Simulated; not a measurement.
# Se_C in SiC (F-43m), charge 0

Aim: the structure, spin and electronic states of Se_C in SiC (F-43m) with charge 0. The model is a cell of 54 host atoms with 1 C taken out and 1 Se put in.

Calculated with an electronic-structure code; plane-wave PAW DFT, r2SCAN; relaxation and single points of a defect supercell.

**1. Set-up**

The cell holds 54 atoms: 27 Si, 26 C and 1 Se. Cell: a = 9.242 Å, b = 9.242 Å, c = 9.242 Å, α = 60.0°, β = 60.0°, γ = 60.0°. It derives from SiC (space group F-43m). Nearest the centre at fractional (0.417, 0.417, 0.417): Se28 at 0.00 Å, Si29 at 1.89 Å, Si33 at 1.89 Å, Si45 at 1.89 Å, Si27 at 1.89 Å, C46 at 3.08 Å, C34 at 3.08 Å, C16 at 3.08 Å.

Structure file:

```xyz
54
Lattice="0.0000 6.5349 6.5349 6.5349 0.0000 6.5349 6.5349 6.5349 0.0000" Properties=species:S:1:pos:R:3 pbc="T T T"
Si    0.0000    0.0000    0.0000
C     1.0891    1.0891    1.0891
Si    2.1783    2.1783    0.0000
C     3.2674    3.2674    1.0891
Si    4.3566    4.3566    0.0000
C     5.4457    5.4457    1.0891
Si    2.1783    0.0000    2.1783
C     3.2674    1.0891    3.2674
Si    4.3566    2.1783    2.1783
C     5.4457    3.2674    3.2674
Si    6.5349    4.3566    2.1783
C     7.6240    5.4457    3.2674
Si    4.3566    0.0000    4.3566
C     5.4457    1.0891    5.4457
Si    6.5349    2.1783    4.3566
C     7.6240    3.2674    5.4457
Si    8.7132    4.3566    4.3566
C     9.8023    5.4457    5.4457
Si    0.0000    2.1783    2.1783
C     1.0891    3.2674    3.2674
Si    2.1783    4.3566    2.1783
C     3.2674    5.4457    3.2674
Si    4.3566    6.5349    2.1783
C     5.4457    7.6240    3.2674
Si    2.1783    2.1783    4.3566
C     3.2674    3.2674    5.4457
Si    4.3566    4.3566    4.3566
Se    5.4457    5.4457    5.4457
Si    6.5349    6.5349    4.3566
C     7.6240    7.6240    5.4457
Si    4.3566    2.1783    6.5349
C     5.4457    3.2674    7.6240
Si    6.5349    4.3566    6.5349
C     7.6240    5.4457    7.6240
Si    8.7132    6.5349    6.5349
C     9.8023    7.6240    7.6240
Si    0.0000    4.3566    4.3566
C     1.0891    5.4457    5.4457
Si    2.1783    6.5349    4.3566
C     3.2674    7.6240    5.4457
Si    4.3566    8.7132    4.3566
C     5.4457    9.8023    5.4457
Si    2.1783    4.3566    6.5349
C     3.2674    5.4457    7.6240
Si    4.3566    6.5349    6.5349
C     5.4457    7.6240    7.6240
Si    6.5349    8.7132    6.5349
C     7.6240    9.8023    7.6240
Si    4.3566    4.3566    8.7132
C     5.4457    5.4457    9.8023
Si    6.5349    6.5349    8.7132
C     7.6240    7.6240    9.8023
Si    8.7132    8.7132    8.7132
C     9.8023    9.8023    9.8023
```

Screening for the image-charge correction: ε∞ = 7.06, ε0 = 10.43, computed on the host (DFPT, PBEsol, on the r2SCAN cell), and a cell off the functional's own equilibrium shifts the ionic part.

The cell's shortest repeat is 9.2 Å.

Spin is on, and the cell's moment is fixed at 2 μB.

**2. Relaxing the atoms, r2SCAN**

Each atom starts 0.05 Å or so off its site in a random direction: a symmetric start keeps its symmetry, and would miss off-centre moves and Jahn–Teller distortions. Forces are taken on a 2×2×2 shifted mesh. The moment is locked at 2 μB to get this spin state; other moments, where tried, are runs of their own.

File q0_M2.relax/input.yaml:

```yaml
crystal:
  lattice:
    - [0.0, 2.17829624, 2.17829624]
    - [2.17829624, 0.0, 2.17829624]
    - [2.17829624, 2.17829624, 0.0]
  atoms:
    - { symbol: Si, position: [0.0, 0.0, 0.0] }
    - { symbol: C, position: [0.25, 0.25, 0.25] }
  supercell: [3, 3, 3]
  defects: [{ substitution: { at: 27, symbol: Se } }]
basis:
  ecutwfc: 500
  xc_grid: 2
hamiltonian:
  xc: r2scan
  pseudopotentials: { kind: paw, paw: { folder: soft_1 } }
kpoints:
  mp_grid: { grid: [2, 2, 2], shift: [0.5, 0.5, 0.5] }
magnetization:
  spin_polarized: true
  initial_magnetization: 2
  spin_locking: { lock_magnetization: hard }
scf:
  occupations: { method: fixed }
  max_iter: 60
output:
  forces: true
  charged_corrections: { epsilon: 7.06, static_epsilon: 10.43 }
relax:
  f_tol: 0.02
  max_steps: 80
  random_displacement: { amplitude: 0.05, seed: 1527 }
checkpoint:
  write: "../q0_M2.relax.run"
  compress: false
  write_wavefunctions: true
  write_every: 100000
```

Launch:

```bash
> dft run input.yaml --threads 4 --pin off --max-ram 7536MiB --backend cpu --events-out ev --progress --plain --runs-dir out
```

Numbers of over 12 decimals in the logs are rounded to 6 here.

The program printed:

```text
[... repeated set-up lines and file paths are left out, and long positions are rounded to six places ...]
Warning: This run holds its total moment fixed (magnetization.spin_locking.lock_magnetization: hard) and mixes its density by anderson or broyden (scf.mixing.algorithm, typed or taken by auto). [...]
Engine: dft, aarch64-unknown-linux-gnu
Pseudopotentials: kind: paw
Pseudopotential: Si, paw, valence charge 4, recommended cutoff 500 eV (meta_gga), soft_1/Si.paw
Pseudopotential: C, paw, valence charge 4, recommended cutoff 500 eV (meta_gga), soft_1/C.paw
Pseudopotential: Se, paw, valence charge 16, recommended cutoff 500 eV (meta_gga), soft_1/Se.paw
Functional definition: r2SCAN
  parameter k0 = 0.174
  parameter k1 = 0.065
  parameter a1 = 4.9479
  exchange = r2scan_x(k0 = k0, k1 = k1, a1 = a1)
  correlation = r2scan_c
Crystal: 54 atoms, lattice volume = 558.142 Å³
Basis set: ecut = 500 eV, 14163 PW (Γ), exchange–correlation on 144×144×144 points (8 copies of the dense FFT grid, shifted against one another)
Bands: 169, of which v1, the nominal top of the filled ones, is band 114 counted from 1 (113 counted from 0)
Symmetry: 1 space group operations
k-points: 4 of 8 (time reversal used)
Non-local potential: Si, projectors of the file, l = 0: 2, l = 1: 2, l = 2: 1
Non-local potential: C, projectors of the file, l = 0: 2, l = 1: 2, l = 2: 1
Non-local potential: Se, projectors of the file, l = 0: 2, l = 1: 2, l = 2: 3, l = 3: 1
PAW form: soft (Blöchl's): semilocal exchange-correlation on the pseudo side does not see the compensation charge
PAW frozen core: Si, regenerated for the run's functional (the file was generated under x = pbe(κ = 0.804, μ = 0.219515), c = pbe(β = 0.066725))
PAW frozen core: C, regenerated for the run's functional (the file was generated under x = pbe(κ = 0.804, μ = 0.219515), c = pbe(β = 0.066725))
PAW frozen core: Se, regenerated for the run's functional (the file was generated under x = pbe(κ = 0.804, μ = 0.219515), c = pbe(β = 0.066725))
PAW one-centre angular grid: Si, 302 points (default); XC on 160 Gauss nodes
PAW one-centre angular grid: C, 302 points (default); XC on 219 of its mesh's 2255 points in the sphere
PAW one-centre angular grid: Se, 590 points (default); XC on 160 Gauss nodes
Initial density: superposition of atomic densities (chi_scale 0.1, normalization cell)
Starting moments: Σ|m| = 2 μB on 54 of 54 sites
Initial wavefunctions: pseudopotential atomic-orbital guess
Functional: x = r2scan, c = r2scan; τ floored in thin density (d = 2e-4 eV/Å³)
SCF iter   1: F=—  HF=-29314.605066 eV  |F-HF|=—  |Δ(HF+E_count)|=         —  Δρ=7.27e-2 (↑7.06e-2 ↓7.27e-2)  dr2=1.46e2  dr2_τ=3.71e0  dr2_m=2.46e-2  M=2.000 μB ∫|m|=2.000 μB  β_m=1.20  ethr=3.10e-3  ⟨swp⟩=5.2  Hψ=4666  notcnv=0  defer=406
preconditioner: auto → Resta (q_TF=auto, 2.350 Å⁻¹)  ε∞=3.9  [insulator: Δε(μ)=0.130 eV  Ē_g=13.738 eV  n_scr=112 (ndim 8)  ℏωp=23.2 eV  f_vac=0.000  ε∞_Penn≈3.9]
spin=Collinear: Resta preconditioning applied to the charge; magnetization (m = ρ↑ − ρ↓) channel mixes plain (no charge-response kernel on spin).
SCF iter   2: F=—  HF=-29286.442371 eV  |F-HF|=—  |Δ(HF+E_count)|=    2.82e1  Δρ=4.18e-2 (↑4.17e-2 ↓4.18e-2)  dr2=4.73e1  dr2_τ=1.96e-1  dr2_m=2.40e-3  M=2.000 μB ∫|m|=2.025 μB  β_m=1.20  ethr=3.10e-3  ⟨swp⟩=3.0  Hψ=2358  notcnv=0  defer=410  κ⁻¹=1.0e0(r=1)
SCF iter   3: F=—  HF=-29277.365638 eV  |F-HF|=—  |Δ(HF+E_count)|=    9.08e0  Δρ=1.60e-2 (↑1.60e-2 ↓1.58e-2)  dr2=3.93e0  dr2_τ=1.77e-2  dr2_m=5.08e-4  M=2.000 μB ∫|m|=2.072 μB  β_m=1.20  ethr=3.10e-3  ⟨swp⟩=3.4  Hψ=2355  notcnv=0  defer=415  κ⁻¹=5.9e-2(r=2)
SCF iter   4: F=—  HF=-29277.707085 eV  |F-HF|=—  |Δ(HF+E_count)|=   3.41e-1  Δρ=1.06e-2 (↑1.06e-2 ↓1.06e-2)  dr2=1.48e0  dr2_τ=7.46e-3  dr2_m=4.51e-5  M=2.000 μB ∫|m|=2.072 μB  β_m=1.20  ethr=1.72e-3  ⟨swp⟩=3.0  Hψ=1853  notcnv=0  defer=423  κ⁻¹=3.7e-3(r=3)
SCF iter   5: F=—  HF=-29277.950764 eV  |F-HF|=—  |Δ(HF+E_count)|=   2.44e-1  Δρ=1.30e-3 (↑1.27e-3 ↓1.30e-3)  dr2=4.26e-2  dr2_τ=4.50e-4  dr2_m=2.98e-4  M=2.000 μB ∫|m|=2.065 μB  β_m=1.20  ethr=6.48e-4  ⟨swp⟩=4.4  Hψ=1869  notcnv=0  defer=423  κ⁻¹=7.8e-5(r=4)
SCF iter   6: F=—  HF=-29277.947013 eV  |F-HF|=—  |Δ(HF+E_count)|=   3.75e-3  Δρ=8.29e-4 (↑8.29e-4 ↓8.16e-4)  dr2=1.54e-2  dr2_τ=7.25e-5  dr2_m=2.25e-5  M=2.000 μB ∫|m|=2.064 μB  β_m=1.20  ethr=1.87e-5  ⟨swp⟩=3.9  Hψ=1909  notcnv=0  defer=424  κ⁻¹=7.7e-5(r=5)
SCF iter   7: F=—  HF=-29277.949191 eV  |F-HF|=—  |Δ(HF+E_count)|=   2.18e-3  Δρ=3.52e-4 (↑3.52e-4 ↓3.39e-4)  dr2=1.86e-3  dr2_τ=1.02e-5  dr2_m=2.68e-5  M=2.000 μB ∫|m|=2.063 μB  β_m=1.20  ethr=6.76e-6  ⟨swp⟩=3.8  Hψ=1914  notcnv=0  defer=424  κ⁻¹=7.4e-6(r=6)
SCF iter   8: F=—  HF=-29277.949301 eV  |F-HF|=—  |Δ(HF+E_count)|=   1.10e-4  Δρ=2.52e-4 (↑2.52e-4 ↓2.33e-4)  dr2=8.83e-4  dr2_τ=4.26e-6  dr2_m=7.94e-6  M=2.000 μB ∫|m|=2.064 μB  β_m=1.20  ethr=8.14e-7  ⟨swp⟩=2.0  Hψ=2280  notcnv=0  defer=424  κ⁻¹=2.8e-6(r=7)
SCF iter   9: F=—  HF=-29277.949625 eV  |F-HF|=—  |Δ(HF+E_count)|=   3.25e-4  Δρ=5.33e-5 (↑5.06e-5 ↓5.33e-5)  dr2=4.50e-5  dr2_τ=5.12e-7  dr2_m=2.44e-6  M=2.000 μB ∫|m|=2.064 μB  β_m=1.20  ethr=3.87e-7  ⟨swp⟩=2.0  Hψ=1886  notcnv=0  defer=424  κ⁻¹=3.4e-7(r=8)
SCF iter  10: F=—  HF=-29277.949645 eV  |F-HF|=—  |Δ(HF+E_count)|=   1.94e-5  Δρ=2.39e-5 (↑2.18e-5 ↓2.39e-5)  dr2=8.49e-6  dr2_τ=3.89e-8  dr2_m=7.95e-8  M=2.000 μB ∫|m|=2.064 μB  β_m=1.20  ethr=4.39e-9  ⟨swp⟩=5.0  Hψ=4418  notcnv=0  κ⁻¹=2.0e-7(r=8)
SCF iter  11: F=—  HF=-29277.949642 eV  |F-HF|=—  |Δ(HF+E_count)|=   2.93e-6  Δρ=1.27e-5 (↑1.27e-5 ↓1.19e-5)  dr2=2.44e-6  dr2_τ=1.20e-8  dr2_m=3.50e-8  M=2.000 μB ∫|m|=2.064 μB  β_m=1.20  ethr=3.72e-9  ⟨swp⟩=4.2  Hψ=3736  notcnv=0  κ⁻¹=5.9e-7(r=8)
SCF iter  12: F=-29277.949641 eV  HF=-29277.949641 eV  |F-HF|=8.60e-8  |Δ(HF+E_count)|=   5.40e-7  Δρ=5.03e-6 (↑4.95e-6 ↓5.03e-6)  dr2=3.65e-7  dr2_τ=2.65e-9  dr2_m=4.21e-9  M=2.000 μB ∫|m|=2.064 μB  ethr=1.07e-9  ⟨swp⟩=3.5  Hψ=3216  notcnv=0
SCF 1 converged in 12 iterations: F = -29277.949641 eV  dr2 = 3.65e-7
  greatest PAW one-centre occupation: 1.000 electrons in one spin orbital (limit 2), on the Se atom at site 27 (counted from 0), in its partial waves of l = 2
relax step   1: F+E_penalty+E_count = -29277.94964150 eV  Δ(F+E_penalty+E_count) = +0.000e0 eV  max|allowed force component| = 8.638e0 eV/Å  Δτ_max = 0.0000 Å  (12 SCF iters, dr2 threshold 1.00e-5 eV, accepted)
[... the SCF cycles and remarks between the steps are left out from here to the last step ...]
[...]
relax step   5: F+E_penalty+E_count = -29286.99094774 eV  Δ(F+E_penalty+E_count) = -2.742e-2 eV  max|allowed force component| = 2.351e-1 eV/Å  Δτ_max = 0.0344 Å  (8 SCF iters, dr2 threshold 5.97e-6 eV, accepted)
relax step   6: F+E_penalty+E_count = -29286.99965346 eV  Δ(F+E_penalty+E_count) = -8.706e-3 eV  max|allowed force component| = 8.272e-2 eV/Å  Δτ_max = 0.0323 Å  (7 SCF iters, dr2 threshold 1.26e-5 eV, accepted)
relax step   7: F+E_penalty+E_count = -29287.00127196 eV  Δ(F+E_penalty+E_count) = -1.618e-3 eV  max|allowed force component| = 3.545e-2 eV/Å  Δτ_max = 0.0067 Å  (8 SCF iters, dr2 threshold 8.47e-7 eV, accepted)
relax step   8: F+E_penalty+E_count = -29287.00158519 eV  Δ(F+E_penalty+E_count) = -3.132e-4 eV  max|allowed force component| = 1.534e-2 eV/Å  Δτ_max = 0.0046 Å  (9 SCF iters, accepted)
relax step   9: F+E_penalty+E_count = -29287.00171819 eV  Δ(F+E_penalty+E_count) = -1.330e-4 eV  max|allowed force component| = 1.318e-2 eV/Å  Δτ_max = 0.0041 Å  (8 SCF iters, accepted)
relax step  10: F+E_penalty+E_count = -29287.00177970 eV  Δ(F+E_penalty+E_count) = -6.151e-5 eV  max|allowed force component| = 4.414e-3 eV/Å  Δτ_max = 0.0039 Å  (8 SCF iters, accepted)
SCF iter   1: F=—  HF=-29287.001782 eV  |F-HF|=—  |Δ(HF+E_count)|=         —  Δρ=1.50e-5 (↑1.50e-5 ↓1.34e-5)  dr2=4.18e-6  dr2_τ=6.90e-7  dr2_m=1.02e-7  M=2.000 μB ∫|m|=2.070 μB  β_m=1.20  ethr=1.45e-8  ⟨swp⟩=4.6  Hψ=2674  notcnv=0  defer=424
SCF iter   2: F=—  HF=-29287.001783 eV  |F-HF|=—  |Δ(HF+E_count)|=   1.38e-6  Δρ=1.06e-5 (↑1.06e-5 ↓9.96e-6)  dr2=2.45e-6  dr2_τ=3.24e-9  dr2_m=1.02e-8  M=2.000 μB ∫|m|=2.070 μB  β_m=1.20  ethr=1.83e-9  ⟨swp⟩=2.0  Hψ=2125  notcnv=0  defer=424  κ⁻¹=1.0e0(r=1)
SCF iter   3: F=—  HF=-29287.001783 eV  |F-HF|=—  |Δ(HF+E_count)|=   2.70e-7  Δρ=5.79e-6 (↑5.58e-6 ↓5.79e-6)  dr2=7.92e-7  dr2_τ=1.36e-9  dr2_m=1.13e-9  M=2.000 μB ∫|m|=2.070 μB  β_m=1.20  ethr=1.07e-9  ⟨swp⟩=2.8  Hψ=1986  notcnv=0  defer=424  κ⁻¹=2.7e-1(r=2)
SCF iter   4: F=—  HF=-29287.001783 eV  |F-HF|=—  |Δ(HF+E_count)|=   3.65e-8  Δρ=2.13e-6 (↑1.81e-6 ↓2.13e-6)  dr2=9.83e-8  dr2_τ=3.25e-10  dr2_m=2.66e-9  M=2.000 μB ∫|m|=2.070 μB  β_m=1.20  ethr=4.39e-11  ⟨swp⟩=3.0  Hψ=4688  notcnv=0  κ⁻¹=3.0e-2(r=3)
SCF iter   5: F=-29287.001783 eV  HF=-29287.001783 eV  |F-HF|=7.16e-9  |Δ(HF+E_count)|=   2.80e-8  Δρ=1.09e-6 (↑1.01e-6 ↓1.09e-6)  dr2=3.12e-8  dr2_τ=7.42e-11  dr2_m=1.77e-10  M=2.000 μB ∫|m|=2.070 μB  ethr=4.31e-11  ⟨swp⟩=4.2  Hψ=3685  notcnv=0
SCF 11 converged in 5 iterations: F = -29287.001783 eV  dr2 = 3.12e-8
relax step  11: F+E_penalty+E_count = -29287.00178303 eV  Δ(F+E_penalty+E_count) = -3.329e-6 eV  max|allowed force component| = 2.142e-3 eV/Å  Δτ_max = 0.0006 Å  (5 SCF iters, accepted)
NSCF: frozen V_eff on 4 k-points
the band table was solved once a step of the walk had ended and its energy, with any forces and stress, was formed, with the checks that follow a solve (7673 applications of the Hamiltonian). They found nothing against the state; [...]
iter 1 solved again at ethr=1.36e-11 eV; its pass at ethr=3.10e-3 eV (dr2=3.11e-8 eV) is discarded
SCF iter   1: F=—  HF=-29287.001783 eV  |F-HF|=—  |Δ(HF+E_count)|=         —  Δρ=1.09e-6 (↑1.01e-6 ↓1.09e-6)  dr2=3.11e-8  dr2_τ=7.43e-11  dr2_m=1.77e-10  M=2.000 μB ∫|m|=2.070 μB  β_m=1.20  ethr=1.36e-11  ⟨swp⟩=1.0  Hψ=3776  notcnv=0
SCF iter   2: F=-29287.001783 eV  HF=-29287.001783 eV  |F-HF|=7.49e-10  |Δ(HF+E_count)|=   1.46e-9  Δρ=8.17e-7 (↑8.17e-7 ↓7.91e-7)  dr2=1.58e-8  dr2_τ=3.81e-11  dr2_m=1.06e-11  M=2.000 μB ∫|m|=2.070 μB  ethr=1.36e-11  ⟨swp⟩=3.0  Hψ=2504  notcnv=0
SCF 12 converged in 2 iterations: F = -29287.001783 eV  dr2 = 1.58e-8
NSCF: frozen V_eff on 4 k-points
the band table was solved once a step of the walk had ended and its energy, with any forces and stress, was formed, with the checks that follow a solve (5025 applications of the Hamiltonian). They found nothing against the state; [...]
SCF converged after 2 iterations
Stability not checked: this state was not tested for a lower state beside it, because the mixer in use, unlike msr1, does not test its closes by its own steps (another_mixer; see scf.mixing.algorithm and scf.lower_state_search)
Magnetization: 2.0000 μB (115.0000 up, 113.0000 down)
Absolute magnetization: 2.0713 μB (∫|ρ↑−ρ↓|, with the PAW one-centre terms)
Spin contamination: 0.0080 ħ² per cell (⟨S²⟩ above its minimum at these occupations)
Per-site moments (μB) at R_I (Å): [(0.00444583, 0.777343), (0.00539992, 0.776617), (0.010309, 0.769441), [... 51 left out ...]
Free energy (F): -29287.001783 eV
Harris-Foulkes:  -29287.001783 eV  (|F-HF|=7.49e-10)
Internal energy: -29287.001783 eV  (E = F + TS)
E sigma→0 (E₀):  -29287.001783 eV
Fermi energy:    12.059499 (↑ 12.342120, ↓ 9.579604) eV
--- Per-component energies (eV) ---
  E_band       = 367.856433
  E_kinetic    = 3665.813840
  E_local      = -5550.201268  (includes V_loc(G=0)·N_el)
  E_nonlocal   = 813.244031
  E_hartree    = 2481.700260
  E_xc         = -2783.967031
  E_vxc        = -3230.391484  (∫ρ·V_xc dr)
  E_paw        = -18778.371767  (= ΣΔE_a)
  E_vpaw       = -444.569834  (= ΣTr[D̂ρ^β])
  E_aug_tail   = 0.000407  (compensation charges beyond the density's cutoff)
  E_vtau       = 150.560208  (kinetic-family band-sum trace: ∫τ·v_τ [+ j·A + Jᵃ·Aᵃ] dr)
  E_ewald      = -9130.747679
  E_core_change = -4.472575  (= ΣΔE_core)
  E_smearing   = -0.000000  (= −TS)
  E_closure    = 0.000000  (closes the sum)
  Σ components = -29287.001783   (vs F -29287.001783, Δ=0.00e0)
--- Forces (eV/Å), atoms counted from 1 ---
  atom   1  Si     0.00111341     0.00009669    -0.00138671
  atom   2  C      0.00011250    -0.00009742     0.00024959
  [... 9 atoms left out ...]
  atom  12  C      0.00101198    -0.00031541    -0.00078563
  [... 3 atoms left out ...]
  atom  16  C      0.00024745    -0.00044718     0.00022671
  [... 10 atoms left out ...]
  atom  27  Si    -0.00027099     0.00011139     0.00134593
  atom  28  Se    -0.00070004     0.00159944     0.00218102
  atom  29  Si    -0.00106805     0.00002083     0.00184436
  atom  30  C     -0.00036780    -0.00005604     0.00084028
  [... 2 atoms left out ...]
  atom  33  Si    -0.00158712     0.00087003     0.00035108
  atom  34  C     -0.00074843     0.00017082    -0.00014965
  [... 10 atoms left out ...]
  atom  45  Si     0.00006155    -0.00082500     0.00034409
  atom  46  C      0.00022577    -0.00104425    -0.00062138
  [... 8 atoms left out ...]
  max |Σ_I F_I| component: 4.83e-3 eV/Å
--- Band table (eV; the first three rows and the last of 8) ---
  k-point 0 ↑: bands = ["-38.9065", "-38.9010", "-38.8815", "-38.8793", [... 161 left out ...] "18.5117", "18.5913", "18.5919", "18.7071"]
  k-point 1 ↑: bands = ["-38.9065", "-38.9010", "-38.8815", "-38.8793", [... 161 left out ...] "18.3338", "18.3677", "18.4278", "18.5695"]
  [... further k-points left out ...]
--- Relaxed structure (11 steps of the walk, 11 accepted, 0 SCFs on fresh bases) ---
  F+E_penalty+E_count = -29287.00178303 eV   max|allowed force component| = 2.142e-3 eV/Å
  atoms:
    - { symbol: Si, position: [0.001153, -0.000925, -0.000686] }
    - { symbol: C, position: [0.084135, 0.082838, 0.082305] }
    [... 9 atoms left out ...]
    - { symbol: C, position: [0.081042, 0.416176, 0.752238] }
    [... 3 atoms left out ...]
    - { symbol: C, position: [0.079090, 0.751310, 0.418013] }
    [... 10 atoms left out ...]
    - { symbol: Si, position: [0.313574, 0.310900, 0.311754] }
    - { symbol: Se, position: [0.413511, 0.417016, 0.411715] }
    - { symbol: Si, position: [0.321773, 0.318875, 0.706576] }
    - { symbol: C, position: [0.418353, 0.415697, 0.753152] }
    [... 2 atoms left out ...]
    - { symbol: Si, position: [0.317916, 0.716661, 0.316095] }
    - { symbol: C, position: [0.419205, 0.751953, 0.417389] }
    [... 10 atoms left out ...]
    - { symbol: Si, position: [0.708382, 0.318879, 0.319962] }
    - { symbol: C, position: [0.754975, 0.415696, 0.416538] }
    [... 8 atoms left out ...]
```

Elapsed: 11 min, on 4 threads of Arm Neoverse V1, shared host; peak memory 3.4 GiB.

The steps of the relaxation:

```csv
step,energy less that of the first step (eV),largest force component (eV/Å)
1,0.0000,8.6378
2,-6.9634,3.4653
3,-8.9237,0.6464
4,-9.0139,0.3090
5,-9.0413,0.2351
6,-9.0500,0.0827
7,-9.0516,0.0355
8,-9.0519,0.0153
9,-9.0521,0.0132
10,-9.0521,0.0044
11,-9.0521,0.0021
```

The atoms that moved most (Å, from the sites as typed, ahead of the random displacement, the mean shift of all atoms taken out):

```csv
atom,dx,dy,dz,length
Si27,-0.277,-0.273,-0.277,0.477
Si33,0.225,-0.216,0.225,0.385
Si29,0.177,0.182,-0.171,0.306
Si45,-0.171,0.182,0.177,0.306
Se28,-0.019,-0.056,-0.019,0.062
C26,-0.029,-0.027,0.037,0.054
C10,0.037,-0.027,-0.029,0.054
C22,-0.028,0.036,-0.028,0.053
```

The largest force component ends at 0.0021 eV/Å, within the tolerance of 0.02 eV/Å. The energy fell by 9.05 eV, counted from the randomly displaced start.

Neighbours of Se28 at the end:

```csv
atom,distance (Å)
Si29,2.226
Si45,2.226
Si33,2.262
Si27,2.309
C10,3.067
C26,3.067
C16,3.091
C32,3.091
C22,3.095
C12,3.110
C44,3.111
C24,3.141
C40,3.141
C34,3.149
```

(Part 1 of 2 ends here.)

[Logs are printed without paths, hosts, clocks, repeated set-up lines and the standing remarks that a program may print on its own settings, such as how far it seeks lower states.]

[Hosts, paths, dates, database ids (printed as entryN), source tags and the programs' standing remarks are cut or masked in the printed files.]

[A defect's name tells the site on which it was built; relaxed atoms can leave that site.]

[For some hosts the program warned that the k-mesh of the response run may be too coarse for force constants and the static dielectric constant; such warnings are not shown here.]
